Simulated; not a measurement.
## The interstitial Mg_i (void) in SrO (Fm-3m) at charge 0

One charge state (0) of a interstitial in SrO (Fm-3m), run in a cell of 54 host atoms with 1 Mg put in.

Program: an electronic-structure code. Level of theory: plane-wave PAW DFT, r2SCAN; relaxation and single points of a defect supercell. Results are calculated unless marked as measured.

## Step 1: Set-up

The cell holds 55 atoms: 27 Sr, 27 O and 1 Mg. Its edges and angles: a = 10.947 Å, b = 10.947 Å, c = 10.947 Å, α = 60.0°, β = 60.0°, γ = 60.0°. It derives from SrO (space group Fm-3m). Nearest the centre at fractional (0.250, 0.250, 0.917): Mg55 at 0.00 Å, O26 at 2.23 Å, Sr1 at 2.23 Å, Sr11 at 2.23 Å, O20 at 2.23 Å, Sr23 at 2.23 Å, O8 at 2.23 Å, O30 at 2.23 Å.

Structure file:

```xyz
55
Lattice="0.0000 7.7404 7.7404 7.7404 0.0000 7.7404 7.7404 7.7404 0.0000" Properties=species:S:1:pos:R:3 pbc="T T T"
Sr    2.5801    2.5801    2.5801
O     0.0000    0.0000    0.0000
Sr    5.1603    5.1603    2.5801
O     2.5801    2.5801    0.0000
Sr    7.7404    7.7404    2.5801
O     5.1603    5.1603    0.0000
Sr    5.1603    2.5801    5.1603
O     2.5801    0.0000    2.5801
Sr    7.7404    5.1603    5.1603
O     5.1603    2.5801    2.5801
Sr   10.3205    7.7404    5.1603
O     7.7404    5.1603    2.5801
Sr    7.7404    2.5801    7.7404
O     5.1603    0.0000    5.1603
Sr   10.3205    5.1603    7.7404
O     7.7404    2.5801    5.1603
Sr   12.9007    7.7404    7.7404
O    10.3205    5.1603    5.1603
Sr    2.5801    5.1603    5.1603
O     0.0000    2.5801    2.5801
Sr    5.1603    7.7404    5.1603
O     2.5801    5.1603    2.5801
Sr    7.7404   10.3205    5.1603
O     5.1603    7.7404    2.5801
Sr    5.1603    5.1603    7.7404
O     2.5801    2.5801    5.1603
Sr    7.7404    7.7404    7.7404
O     5.1603    5.1603    5.1603
Sr   10.3205   10.3205    7.7404
O     7.7404    7.7404    5.1603
Sr    7.7404    5.1603   10.3205
O     5.1603    2.5801    7.7404
Sr   10.3205    7.7404   10.3205
O     7.7404    5.1603    7.7404
Sr   12.9007   10.3205   10.3205
O    10.3205    7.7404    7.7404
Sr    2.5801    7.7404    7.7404
O     0.0000    5.1603    5.1603
Sr    5.1603   10.3205    7.7404
O     2.5801    7.7404    5.1603
Sr    7.7404   12.9007    7.7404
O     5.1603   10.3205    5.1603
Sr    5.1603    7.7404   10.3205
O     2.5801    5.1603    7.7404
Sr    7.7404   10.3205   10.3205
O     5.1603    7.7404    7.7404
Sr   10.3205   12.9007   10.3205
O     7.7404   10.3205    7.7404
Sr    7.7404    7.7404   12.9007
O     5.1603    5.1603   10.3205
Sr   10.3205   10.3205   12.9007
O     7.7404    7.7404   10.3205
Sr   12.9007   12.9007   12.9007
O    10.3205   10.3205   10.3205
Mg    9.0305    9.0305    3.8702
```

The host's dielectric constants go in as inputs: 3.86 for the electrons alone, 21.43 with the ions, computed on the host (DFPT, PBEsol, on the r2SCAN cell), and a cell off the functional's own equilibrium shifts the ionic part.

The cell's shortest repeat is 10.9 Å.

## Step 2: Relaxation, r2SCAN

Each atom starts 0.05 Å or so off its site in a random direction: a symmetric start keeps its symmetry, and would miss off-centre moves and Jahn–Teller distortions. Forces are taken at one point at (¼, ¼, ¼).

File q0.relax/input.yaml:

```yaml
crystal:
  lattice:
    - [0.0, 2.58013597, 2.58013597]
    - [2.58013597, 0.0, 2.58013597]
    - [2.58013597, 2.58013597, 0.0]
  atoms:
    - { symbol: Sr, position: [0.5, 0.5, 0.5] }
    - { symbol: O, position: [0.0, 0.0, 0.0] }
  supercell: [3, 3, 3]
  defects: [{ interstitial: { symbol: Mg, position: [0.25, 0.25, 0.916667] } }]
basis:
  ecutwfc: 500
  xc_grid: 2
hamiltonian:
  xc: r2scan
  pseudopotentials: { kind: paw, paw: { folder: soft_1 } }
kpoints:
  mp_grid: { grid: [1, 1, 1], shift: [0.25, 0.25, 0.25] }
scf:
  occupations: { method: fixed }
  max_iter: 100
output:
  forces: true
  charged_corrections: { epsilon: 3.86, static_epsilon: 21.43 }
relax:
  f_tol: 0.02
  max_steps: 80
  random_displacement: { amplitude: 0.05, seed: 6058 }
checkpoint:
  write: "../q0.relax.run"
  compress: false
  write_wavefunctions: true
  write_every: 100000
```

Run with:

```sh
$ dft run input.yaml --threads 4 --pin off --max-ram 15073MiB --backend cpu --events-out ev --progress --plain --runs-dir out
```

Numbers of over 12 decimals in the logs are rounded to 6 here.

Output:

```text
[... repeated set-up lines and file paths are left out, and long positions are rounded to six places ...]
Engine: dft, aarch64-unknown-linux-gnu
Pseudopotentials: kind: paw
Pseudopotential: Sr, paw, valence charge 10, recommended cutoff 500 eV (meta_gga), soft_1/Sr.paw
Pseudopotential: O, paw, valence charge 6, recommended cutoff 500 eV (meta_gga), soft_1/O.paw
Pseudopotential: Mg, paw, valence charge 10, recommended cutoff 500 eV (meta_gga), soft_1/Mg.paw
Functional definition: r2SCAN
  parameter k0 = 0.174
  parameter k1 = 0.065
  parameter a1 = 4.9479
  exchange = r2scan_x(k0 = k0, k1 = k1, a1 = a1)
  correlation = r2scan_c
Crystal: 55 atoms, lattice volume = 927.516 Å³
Basis set: ecut = 500 eV, 23505 PW (Γ), exchange–correlation on 160×160×160 points (8 copies of the dense FFT grid, shifted against one another)
Bands: 276, of which v1, the nominal top of the filled ones, is band 221 counted from 1 (220 counted from 0)
Symmetry: 1 space group operations
k-points: 1
Non-local potential: Sr, projectors of the file, l = 0: 3, l = 1: 2, l = 2: 2
Non-local potential: O, projectors of the file, l = 0: 2, l = 1: 2, l = 2: 1
Non-local potential: Mg, projectors of the file, l = 0: 3, l = 1: 2, l = 2: 1
PAW form: soft (Blöchl's): semilocal exchange-correlation on the pseudo side does not see the compensation charge
PAW frozen core: Sr, regenerated for the run's functional (the file was generated under x = pbe(κ = 0.804, μ = 0.219515), c = pbe(β = 0.066725))
PAW frozen core: O, regenerated for the run's functional (the file was generated under x = pbe(κ = 0.804, μ = 0.219515), c = pbe(β = 0.066725))
PAW frozen core: Mg, regenerated for the run's functional (the file was generated under x = pbe(κ = 0.804, μ = 0.219515), c = pbe(β = 0.066725))
PAW one-centre angular grid: Sr, 302 points (default); XC on 160 Gauss nodes
PAW one-centre angular grid: O, 302 points (default); XC on 160 Gauss nodes
PAW one-centre angular grid: Mg, 302 points (default); XC on 224 Gauss nodes
Initial density: superposition of atomic densities (chi_scale 0.1, normalization cell, long waves kept (reshape's long-wave potential 0.17 eV rms))
Initial wavefunctions: pseudopotential atomic-orbital guess
Functional: x = r2scan, c = r2scan; τ floored in thin density (d = 2e-4 eV/Å³)
SCF iter   1: F=—  HF=-113347.615567 eV  |F-HF|=—  |Δ(HF+E_count)|=         —  Δρ=7.88e-2  dr2=4.89e1  dr2_τ=2.03e0  ethr=3.10e-3  ⟨swp⟩=11.0  Hψ=1723  notcnv=0  defer=53
preconditioner: auto → Resta (q_TF=auto, 2.411 Å⁻¹)  ε∞=3.2  [insulator: Δε(μ)=0.263 eV  Ē_g=15.867 eV  n_scr=228 (ndim 8)  ℏωp=23.8 eV  f_vac=0.000  ε∞_Penn≈3.2]
SCF iter   2: F=—  HF=-113345.091380 eV  |F-HF|=—  |Δ(HF+E_count)|=    2.52e0  Δρ=3.14e-2  dr2=1.12e1  dr2_τ=1.64e0  ethr=3.10e-3  ⟨swp⟩=4.0  Hψ=657  notcnv=0  defer=53
SCF iter   3: F=—  HF=-113344.714720 eV  |F-HF|=—  |Δ(HF+E_count)|=   3.77e-1  Δρ=1.58e-2  dr2=2.59e0  dr2_τ=1.20e-1  ethr=2.53e-3  ⟨swp⟩=2.0  Hψ=372  notcnv=0  defer=53
SCF iter   4: F=—  HF=-113345.588324 eV  |F-HF|=—  |Δ(HF+E_count)|=   8.74e-1  Δρ=3.28e-3  dr2=1.22e-1  dr2_τ=1.02e-2  ethr=5.86e-4  ⟨swp⟩=3.0  Hψ=446  notcnv=0  defer=53
SCF iter   5: F=—  HF=-113345.610363 eV  |F-HF|=—  |Δ(HF+E_count)|=   2.20e-2  Δρ=1.33e-3  dr2=1.54e-2  dr2_τ=1.58e-3  ethr=2.77e-5  ⟨swp⟩=6.0  Hψ=455  notcnv=0  defer=53
SCF iter   6: F=—  HF=-113345.611614 eV  |F-HF|=—  |Δ(HF+E_count)|=   1.25e-3  Δρ=6.74e-4  dr2=3.26e-3  dr2_τ=4.14e-4  ethr=3.48e-6  ⟨swp⟩=3.0  Hψ=476  notcnv=0  defer=53
SCF iter   7: F=—  HF=-113345.613101 eV  |F-HF|=—  |Δ(HF+E_count)|=   1.49e-3  Δρ=1.67e-4  dr2=1.65e-4  dr2_τ=2.97e-5  ethr=7.37e-7  ⟨swp⟩=2.0  Hψ=416  notcnv=0  defer=53
SCF iter   8: F=-113345.613203 eV  HF=-113345.613200 eV  |F-HF|=2.45e-6  |Δ(HF+E_count)|=   9.94e-5  Δρ=3.39e-5  dr2=7.17e-6  dr2_τ=1.12e-6  ethr=2.26e-9  ⟨swp⟩=7.0  Hψ=1382  notcnv=0
SCF 1 converged in 8 iterations: F = -113345.613203 eV  dr2 = 7.17e-6
  greatest PAW one-centre occupation: 1.000 electrons in one spin orbital (limit 2), on the Mg atom at site 54 (counted from 0), in its partial waves of l = 0
relax step   1: F+E_penalty+E_count = -113345.61320292 eV  Δ(F+E_penalty+E_count) = +0.000e0 eV  max|allowed force component| = 4.266e0 eV/Å  Δτ_max = 0.0000 Å  (8 SCF iters, dr2 threshold 1.00e-5 eV, accepted)
[... the SCF cycles and remarks between the steps are left out from here to the last step ...]
relax step   2: F+E_penalty+E_count = -113349.41752326 eV  Δ(F+E_penalty+E_count) = -3.804e0 eV  max|allowed force component| = 1.996e0 eV/Å  Δτ_max = 0.1949 Å  (6 SCF iters, dr2 threshold 1.00e-4 eV, accepted)
relax step   3: F+E_penalty+E_count = -113351.30324106 eV  Δ(F+E_penalty+E_count) = -1.886e0 eV  max|allowed force component| = 3.438e-1 eV/Å  Δτ_max = 0.1948 Å  (14 SCF iters, dr2 threshold 1.00e-4 eV, accepted)
relax step   4: F+E_penalty+E_count = -113351.46217671 eV  Δ(F+E_penalty+E_count) = -1.589e-1 eV  max|allowed force component| = 2.137e-1 eV/Å  Δτ_max = 0.0701 Å  (7 SCF iters, dr2 threshold 7.39e-6 eV, accepted)
relax step   5: F+E_penalty+E_count = -113351.48209660 eV  Δ(F+E_penalty+E_count) = -1.992e-2 eV  max|allowed force component| = 2.144e-1 eV/Å  Δτ_max = 0.0532 Å  (7 SCF iters, dr2 threshold 2.86e-6 eV, accepted)
relax step   6: F+E_penalty+E_count = -113351.49812184 eV  Δ(F+E_penalty+E_count) = -1.603e-2 eV  max|allowed force component| = 1.143e-1 eV/Å  Δτ_max = 0.0367 Å  (5 SCF iters, dr2 threshold 1.78e-5 eV, accepted)
relax step   7: F+E_penalty+E_count = -113351.50639625 eV  Δ(F+E_penalty+E_count) = -8.274e-3 eV  max|allowed force component| = 1.393e-2 eV/Å  Δτ_max = 0.0112 Å  (5 SCF iters, dr2 threshold 3.72e-6 eV, accepted)
relax step   8: F+E_penalty+E_count = -113351.50639668 eV  Δ(F+E_penalty+E_count) = -4.364e-7 eV  max|allowed force component| = 1.396e-2 eV/Å  Δτ_max = 0.0000 Å  (3 SCF iters, accepted)
relax step   9: F+E_penalty+E_count = -113351.50654042 eV  Δ(F+E_penalty+E_count) = -1.437e-4 eV  max|allowed force component| = 9.121e-3 eV/Å  Δτ_max = 0.0022 Å  (5 SCF iters, accepted)
relax step  10: F+E_penalty+E_count = -113351.50663013 eV  Δ(F+E_penalty+E_count) = -8.970e-5 eV  max|allowed force component| = 6.550e-3 eV/Å  Δτ_max = 0.0012 Å  (5 SCF iters, accepted)
relax step  11: F+E_penalty+E_count = -113351.50686895 eV  Δ(F+E_penalty+E_count) = -2.388e-4 eV  max|allowed force component| = 1.609e-2 eV/Å  Δτ_max = 0.0056 Å  (6 SCF iters, accepted)
relax step  12: F+E_penalty+E_count = -113351.50706142 eV  Δ(F+E_penalty+E_count) = -1.925e-4 eV  max|allowed force component| = 2.369e-2 eV/Å  Δτ_max = 0.0057 Å  (7 SCF iters, accepted)
relax step  13: F+E_penalty+E_count = -113351.50741292 eV  Δ(F+E_penalty+E_count) = -3.515e-4 eV  max|allowed force component| = 2.537e-2 eV/Å  Δτ_max = 0.0072 Å  (6 SCF iters, dr2 threshold 5.61e-7 eV, accepted)
relax step  14: F+E_penalty+E_count = -113351.50797935 eV  Δ(F+E_penalty+E_count) = -5.664e-4 eV  max|allowed force component| = 1.119e-2 eV/Å  Δτ_max = 0.0059 Å  (6 SCF iters, dr2 threshold 6.44e-7 eV, accepted)
iter 1 solved again at ethr=1.57e-11 eV; its pass at ethr=3.10e-3 eV (dr2=6.92e-8 eV) is discarded
SCF iter   1: F=—  HF=-113351.507979 eV  |F-HF|=—  |Δ(HF+E_count)|=         —  Δρ=3.31e-6  dr2=6.93e-8  dr2_τ=9.50e-9  ethr=1.57e-11  ⟨swp⟩=1.0  Hψ=673  notcnv=0  defer=52
SCF iter   2: F=-113351.507979 eV  HF=-113351.507979 eV  |F-HF|=3.73e-9  |Δ(HF+E_count)|=   5.41e-9  Δρ=1.60e-6  dr2=1.62e-8  dr2_τ=2.40e-9  ethr=1.57e-11  ⟨swp⟩=4.0  Hψ=799  notcnv=0
SCF 15 converged in 2 iterations: F = -113351.507979 eV  dr2 = 1.62e-8
relax step  15: F+E_penalty+E_count = -113351.50797938 eV  Δ(F+E_penalty+E_count) = -2.261e-8 eV  max|allowed force component| = 1.118e-2 eV/Å  Δτ_max = 0.0000 Å  (2 SCF iters, accepted)
NSCF: frozen V_eff on 1 k-points
the band table was solved once a step of the walk had ended and its energy, with any forces and stress, was formed, with the checks that follow a solve (1459 applications of the Hamiltonian). They found nothing against the state; [...]
iter 1 solved again at ethr=3.65e-12 eV; its pass at ethr=3.10e-3 eV (dr2=1.61e-8 eV) is discarded
SCF iter   1: F=—  HF=-113351.507979 eV  |F-HF|=—  |Δ(HF+E_count)|=         —  Δρ=1.60e-6  dr2=1.61e-8  dr2_τ=2.39e-9  ethr=3.65e-12  ⟨swp⟩=2.0  Hψ=863  notcnv=0
SCF iter   2: F=-113351.507979 eV  HF=-113351.507979 eV  |F-HF|=2.40e-9  |Δ(HF+E_count)|=   3.81e-9  Δρ=9.05e-7  dr2=5.76e-9  dr2_τ=4.53e-10  ethr=3.65e-12  ⟨swp⟩=3.0  Hψ=716  notcnv=0
SCF 16 converged in 2 iterations: F = -113351.507979 eV  dr2 = 5.76e-9
NSCF: frozen V_eff on 1 k-points
the band table was solved once a step of the walk had ended and its energy, with any forces and stress, was formed, with the checks that follow a solve (972 applications of the Hamiltonian). They found nothing against the state; [...]
SCF converged after 2 iterations
Free energy (F): -113351.507979 eV
Harris-Foulkes:  -113351.507979 eV  (|F-HF|=2.40e-9)
Internal energy: -113351.507979 eV  (E = F + TS)
E sigma→0 (E₀):  -113351.507979 eV
Fermi energy:    11.880907 eV
--- Per-component energies (eV) ---
  E_band       = -2178.546551
  E_kinetic    = 11043.376919
  E_local      = -25888.972451  (includes V_loc(G=0)·N_el)
  E_nonlocal   = 7863.364608
  E_hartree    = 7148.815666
  E_xc         = -6458.765203
  E_vxc        = -7490.207885  (∫ρ·V_xc dr)
  E_paw        = -77963.281215  (= ΣΔE_a)
  E_vpaw       = -2432.542828  (= ΣTr[D̂ρ^β])
  E_aug_tail   = 0.007364  (compensation charges beyond the density's cutoff)
  E_vtau       = 428.796482  (kinetic-family band-sum trace: ∫τ·v_τ [+ j·A + Jᵃ·Aᵃ] dr)
  E_ewald      = -29091.222070
  E_core_change = -4.831596  (= ΣΔE_core)
  E_smearing   = -0.000000  (= −TS)
  E_closure    = -0.000000  (closes the sum)
  Σ components = -113351.507979   (vs F -113351.507979, Δ=0.00e0)
--- Forces (eV/Å), atoms counted from 1 ---
  atom   1  Sr    -0.00116839     0.01095021     0.00104444
  atom   2  O     -0.00387977    -0.00021048    -0.00189757
  [... 2 atoms left out ...]
  atom   5  Sr     0.00085633     0.00883154    -0.00679936
  [... 2 atoms left out ...]
  atom   8  O     -0.00288727    -0.00283728     0.00060804
  [... 1 atom left out ...]
  atom  10  O     -0.00569647    -0.00142694     0.00228510
  atom  11  Sr    -0.00012579     0.00855890     0.00370475
  [... 8 atoms left out ...]
  atom  20  O      0.00530236    -0.00494272    -0.00058349
  [... 2 atoms left out ...]
  atom  23  Sr     0.00578718     0.01104515     0.00132667
  [... 2 atoms left out ...]
  atom  26  O     -0.00965110    -0.00708414    -0.00516898
  [... 3 atoms left out ...]
  atom  30  O     -0.00029312    -0.00335114     0.00293192
  [... 24 atoms left out ...]
  atom  55  Mg     0.00760457     0.00369778    -0.00204396
  max |Σ_I F_I| component: 7.59e-3 eV/Å
--- Band table (eV) ---
  k-point 0: bands = ["-68.3425", "-33.4803", "-33.4724", "-33.4703", [... 268 left out ...] "15.7483", "15.7536", "15.9839", "16.0115"]
--- Relaxed structure (15 steps of the walk, 15 accepted, 0 SCFs on fresh bases) ---
  F+E_penalty+E_count = -113351.50797938 eV   max|allowed force component| = 1.118e-2 eV/Å
  atoms:
    - { symbol: Sr, position: [0.150321, 0.151091, 0.211452] }
    - { symbol: O, position: [-0.001105, -0.000460, -0.000382] }
    [... 2 atoms left out ...]
    - { symbol: Sr, position: [0.153960, 0.154321, 0.818179] }
    [... 2 atoms left out ...]
    - { symbol: O, position: [0.029255, 0.324348, -0.009382] }
    [... 1 atom left out ...]
    - { symbol: O, position: [-0.003694, 0.337209, 0.336501] }
    - { symbol: Sr, position: [0.154482, 0.541946, 0.816710] }
    [... 8 atoms left out ...]
    - { symbol: O, position: [0.324781, 0.029143, -0.009760] }
    [... 2 atoms left out ...]
    - { symbol: Sr, position: [0.542046, 0.154862, 0.816140] }
    [... 2 atoms left out ...]
    - { symbol: O, position: [0.323707, 0.324101, -0.008336] }
    [... 3 atoms left out ...]
    - { symbol: O, position: [0.322591, 0.322977, 0.697788] }
    [... 24 atoms left out ...]
    - { symbol: Mg, position: [0.249817, 0.249561, 0.919765] }
```

It took 4.7 min on 4 threads of Arm Neoverse V1, shared host; peak memory 2.3 GiB; 18 min of CPU time.

The steps of the relaxation:

| step | energy less that of the first step (eV) | largest force component (eV/Å) |
| --- | --- | --- |
| 1 | 0.0000 | 4.2661 |
| 2 | -3.8043 | 1.9956 |
| 3 | -5.6900 | 0.3438 |
| 4 | -5.8490 | 0.2137 |
| 5 | -5.8689 | 0.2144 |
| 6 | -5.8849 | 0.1143 |
| 7 | -5.8932 | 0.0139 |
| 8 | -5.8932 | 0.0140 |
| 9 | -5.8933 | 0.0091 |
| 10 | -5.8934 | 0.0066 |
| 11 | -5.8937 | 0.0161 |
| 12 | -5.8939 | 0.0237 |
| 13 | -5.8942 | 0.0254 |
| 14 | -5.8948 | 0.0112 |
| 15 | -5.8948 | 0.0112 |

The atoms that moved most (Å, from the sites as typed, ahead of the random displacement, the mean shift of all atoms taken out):

| atom | dx | dy | dz | length |
| --- | --- | --- | --- | --- |
| Sr1 | 0.225 | 0.221 | -0.251 | 0.403 |
| Sr23 | -0.226 | 0.194 | 0.230 | 0.376 |
| Sr11 | 0.195 | -0.222 | 0.226 | 0.372 |
| Sr5 | -0.214 | -0.214 | -0.198 | 0.362 |
| O30 | 0.160 | 0.159 | -0.167 | 0.281 |
| O8 | -0.143 | 0.155 | 0.153 | 0.261 |
| O20 | 0.149 | -0.140 | 0.155 | 0.257 |
| O26 | -0.137 | -0.138 | -0.150 | 0.245 |

The largest force component ends at 0.0112 eV/Å, within the tolerance of 0.02 eV/Å. The energy fell by 5.89 eV, counted from the randomly displaced start.

Neighbours of Mg55 at the end:

| atom | distance (Å) |
| --- | --- |
| O26 | 1.969 |
| O20 | 1.970 |
| O8 | 1.972 |
| O30 | 1.984 |
| Sr1 | 2.607 |
| Sr23 | 2.613 |
| Sr11 | 2.614 |
| Sr5 | 2.616 |

(Continued in part 2 of 2.)

[Logs are printed without paths, hosts, clocks, repeated set-up lines and the standing remarks that a program may print on its own settings, such as how far it seeks lower states.]

[Hosts, paths, dates, database ids (printed as entryN), source tags and the programs' standing remarks are cut or masked in the printed files.]

[A defect's name tells the site on which it was built; relaxed atoms can leave that site.]

[For some hosts the program warned that the k-mesh of the response run may be too coarse for force constants and the static dielectric constant; such warnings are not shown here.]
